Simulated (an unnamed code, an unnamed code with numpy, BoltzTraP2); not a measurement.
# AgBr: deformation potentials from strained cells, part 2 of 2

What does a small strain do to the gap and valleys of AgBr? The cell was relaxed beforehand at this level; its volume lies 8.0 % under that of the starting entry.

unnamed code; DFT LDA, scalar-relativistic, plane waves, PAW.

So far. Step 6 (Strained cell: along z, +0.5 %): At this level the gap is 0.36 eV on the k-mesh of the self-consistent run, which can miss the band edges. Step 7 (Strained cell: along z, -0.5 %): The run ends at a pressure of 0.33 GPa.

The database entry behind the starting cell differs from later determinations by our own check (about 0.6 % short of the room-temperature cell), so it need not match the best structure at ambient conditions.

**8. Strained cell: shear along [111], +0.5 %**

A shear along [111] gives the trigonal potential and C44.

The cell differs from the one that the last finished run ended in (a 3.938 → 3.968 Å, b 3.938 → 3.968 Å, c 3.948 → 3.968 Å, α 59.9 → 59.3°, β 59.9 → 59.3°, γ 60.2 → 59.3°).

The input, input.yaml:

```yaml
crystal:
  lattice:
    - [0.0279190363, 2.8058631446, 2.8058631446]
    - [2.8058631446, 0.0279190363, 2.8058631446]
    - [2.8058631446, 2.8058631446, 0.0279190363]
  atoms:
    - { symbol: Ag, position: [0.0, 0.0, 0.0] }
    - { symbol: Br, position: [0.5, 0.5, 0.5] }
kpoints:
  mp_grid: { grid: [8, 8, 8] }
hamiltonian:
  xc: lda
scf:
  occupations: { method: gaussian, width: 0.01 }
  n_extra_bands: 7
output:
  forces: true
  stress: true
  eigenvalues: true
  eigenstates:
    kpoints:
      - [0.0, 0.0, 0.0]
      - [0.0, 0.5, 0.0]
      - [0.5, 0.0, 0.0]
      - [0.0, 0.0, 0.5]
      - [0.5, 0.5, 0.5]
  write_potential: true
  volumetric_format: npy
```

On the command line:

```bash
> dft run input.yaml --threads 2 --pin off --max-ram 5120MiB --backend cpu --events-out ev --progress --plain --runs-dir out
```

Numbers of over 12 decimals in the logs are rounded to 6 here.

The log of the run:

```text
[...]
Crystal: 2 atoms, lattice volume = 43.521 Å³
Basis set: ecut = 420 eV, 875 PW (Γ)
Bands: 20, of which v1, the nominal top of the filled ones, is band 13 counted from 1 (12 counted from 0)
Symmetry: 12 space group operations
[...]
k-points: 65 of 512
[...]
k-point 0: bands = [... 9 lower, 6.1097, 7.0437, 7.1337, 7.1337, 9.7275, 19.0566, 19.2505, 19.2505, ... 3 higher]
  k-point 1: bands = [... 9 lower, 6.1557, 6.7074, 7.6061, 7.6540, 10.6835, 17.7336, 18.7096, 18.8594, ... 3 higher]
  k-point 2: bands = [... 9 lower, 6.2928, 6.6726, 8.4262, 8.4448, 12.0916, 16.3423, 17.3130, 17.4297, ... 3 higher]
  k-point 64: bands = [... 9 lower, 6.4762, 6.8447, 9.3413, 9.3413, 12.6642, 15.8711, 15.8711, 16.2079, ... 3 higher]
[key lines of the parts left out:]
SCF converged after 6 iterations
Free energy (F): -10152.471105 eV
Fermi energy:    9.542373 eV
P = ⅓ Tr σ = 0.0027 GPa (0.027 kbar)
```

Wall time 1.5 s (2 threads of Arm Neoverse V2, shared host); peak memory 0.31 GiB.

From the run's Fermi level; bands 1 to 13 are filled. Levels at the listed points:

```tsv
k1	k2	k3	band 11 (eV)	band 12 (eV)	band 13 (eV)	band 14 (eV)	band 15 (eV)	band 16 (eV)
0	0	0	-2.499	-2.409	-2.409	0.1851	9.514	9.708
0	0.5	0	-2.659	-0.2047	-0.1854	3.042	6.133	6.257
0.5	0	0	-2.659	-0.2047	-0.1854	3.042	6.133	6.257
0	0	0.5	-2.659	-0.2047	-0.1854	3.042	6.133	6.257
0.5	0.5	0.5	-2.698	-0.2011	-0.2011	3.122	6.329	6.329
```

The run ends at a pressure of 0.00 GPa.

**9. Strained cell: shear along [111], -0.5 %**

The opposite sign, so that central differences cancel the even orders.

The cell differs from the one that the last finished run ended in (a 3.968 → 3.929 Å, b 3.968 → 3.929 Å, c 3.968 → 3.929 Å, α 59.3 → 60.7°, β 59.3 → 60.7°, γ 59.3 → 60.7°).

input.yaml, the sections that differ from step 8:

```yaml
crystal:
  lattice:
    - [-0.0279190363, 2.7779441084, 2.7779441084]
    - [2.7779441084, -0.0279190363, 2.7779441084]
    - [2.7779441084, 2.7779441084, -0.0279190363]
  atoms:
    - { symbol: Ag, position: [0.0, 0.0, 0.0] }
    - { symbol: Br, position: [0.5, 0.5, 0.5] }
# kpoints, hamiltonian, scf, output: as in step 8
```

The log of the run:

```text
[...]
Crystal: 2 atoms, lattice volume = 43.521 Å³
Basis set: ecut = 420 eV, 869 PW (Γ)
Bands: 20, of which v1, the nominal top of the filled ones, is band 13 counted from 1 (12 counted from 0)
Symmetry: 12 space group operations
[...]
k-points: 65 of 512
[...]
k-point 0: bands = [... 9 lower, 6.1145, 7.0746, 7.0746, 7.1619, 9.7275, 19.1199, 19.1199, 19.3177, ... 3 higher]
  k-point 1: bands = [... 9 lower, 6.1622, 6.6912, 7.6159, 7.6631, 10.6761, 17.6773, 18.7377, 18.8904, ... 3 higher]
  k-point 2: bands = [... 9 lower, 6.2944, 6.6623, 8.4296, 8.4472, 12.0916, 16.3029, 17.3553, 17.4757, ... 3 higher]
  k-point 64: bands = [... 9 lower, 6.4934, 6.9012, 9.3503, 9.3503, 12.5463, 15.6678, 15.6678, 16.2658, ... 3 higher]
[key lines of the parts left out:]
SCF converged after 6 iterations
Free energy (F): -10152.471107 eV
Fermi energy:    9.541010 eV
P = ⅓ Tr σ = 0.0027 GPa (0.027 kbar)
```

Run time: 1.5 s. Hardware: 2 threads; peak memory 0.3 GiB; 2.9 s of CPU time.

From the run's Fermi level; bands 1 to 13 are filled. Levels at the listed points:

```tsv
k1	k2	k3	band 11 (eV)	band 12 (eV)	band 13 (eV)	band 14 (eV)	band 15 (eV)	band 16 (eV)
0	0	0	-2.466	-2.466	-2.379	0.1865	9.579	9.579
0	0.5	0	-2.676	-0.2066	-0.1868	3.082	6.2	6.329
0.5	0	0	-2.676	-0.2066	-0.1868	3.082	6.2	6.329
0	0	0.5	-2.676	-0.2066	-0.1868	3.082	6.2	6.329
0.5	0.5	0.5	-2.64	-0.1907	-0.1907	3.005	6.127	6.127
```

The run ends at a pressure of 0.00 GPa.

**10. Deformation potentials**

Levels of different cells share no zero. Differences between bands need none; single edges are taken against the potential at the nuclei and a deep semicore band.

This step: DFT LDA, scalar-relativistic, plane waves, PAW (unnamed code with numpy post-processing).

Numbers from this step:

```yaml
bulk_modulus: 63.4 GPa
conduction_volume_potential: -4.426 eV, from the deepest semicore band
valence_volume_potential: -4.135 eV, from the deepest semicore band
c11: 96.5 GPa
c12: 46.8 GPa
c44: 7.4 GPa
volume_deformation_potential_of_the_gap: -0.291 eV, dE_gap/dlnV
pressure_coefficient_of_the_gap: 4.6 meV/GPa
```

Central differences at +-0.005; hydro per unit volume strain; trig: xy = yz = xz; mean over a degenerate set; potential at the nuclei: smooth potential under a Gaussian of 0.2 Å, mean over atoms; neither reference gives absolute potentials. Deformation, by row:

```tsv
strain	band	point	kx (Å⁻¹)	ky (Å⁻¹)	kz (Å⁻¹)	dE/d(strain), from the electrostatic potential at the nuclei (eV)	the same from the deepest semicore band (eV)	lowest branch less the mean (eV)	highest branch less the mean (eV)
hydro	conduction	Γ	0	0	0	-4.492	-4.426	-	-
hydro	valence	L	-0.563	0.563	-0.563	-4.201	-4.135	0	0
zz	conduction	Γ	0	0	0	-4.498	-4.426	-	-
zz	valence	L	-0.563	0.563	-0.563	-4.207	-4.135	-3.469	3.469
trig	conduction	Γ	0	0	0	-0.003	-0.001	-	-
trig	valence	L	-0.563	0.563	-0.563	0.299	0.302	-1.951	1.951
trig	valence	L	-0.563	-0.563	-0.563	-0.898	-0.896	0	0
```

One per cent more volume, by uniform scaling, moves the gap of 0.38 eV by -3 meV.

**11. Results**

- bulk modulus: 63.4 GPa
- conduction volume potential: -4.426 eV, from the deepest semicore band
- valence volume potential: -4.135 eV, from the deepest semicore band
- C11: 96.5 GPa
- C12: 46.8 GPa
- C44: 7.4 GPa
- volume deformation potential of the gap: -0.291 eV, dE_gap/dlnV
- pressure coefficient of the gap: 4.6 meV/GPa

What this shows: The gap changes by -0.29 eV per unit of uniform volume strain, and by 5 meV per GPa of hydrostatic pressure. The gap hardly moves with uniform scaling of the cell. Differences between bands need no reference. Shifts of a single edge depend on the reference, and neither one used here is absolute. Spin–orbit coupling is left out, which can shift and split bands of the heavier elements.

[Launcher and loader lines and one remark on files are left out of these logs.]

[Logs are printed without paths, hosts, clocks, repeated set-up lines and the standing remarks that a program may print on its own settings, such as how far it seeks lower states.]

[Hosts, paths, dates, database ids (printed as entryN), source tags and the programs' standing remarks are cut or masked in the printed files.]
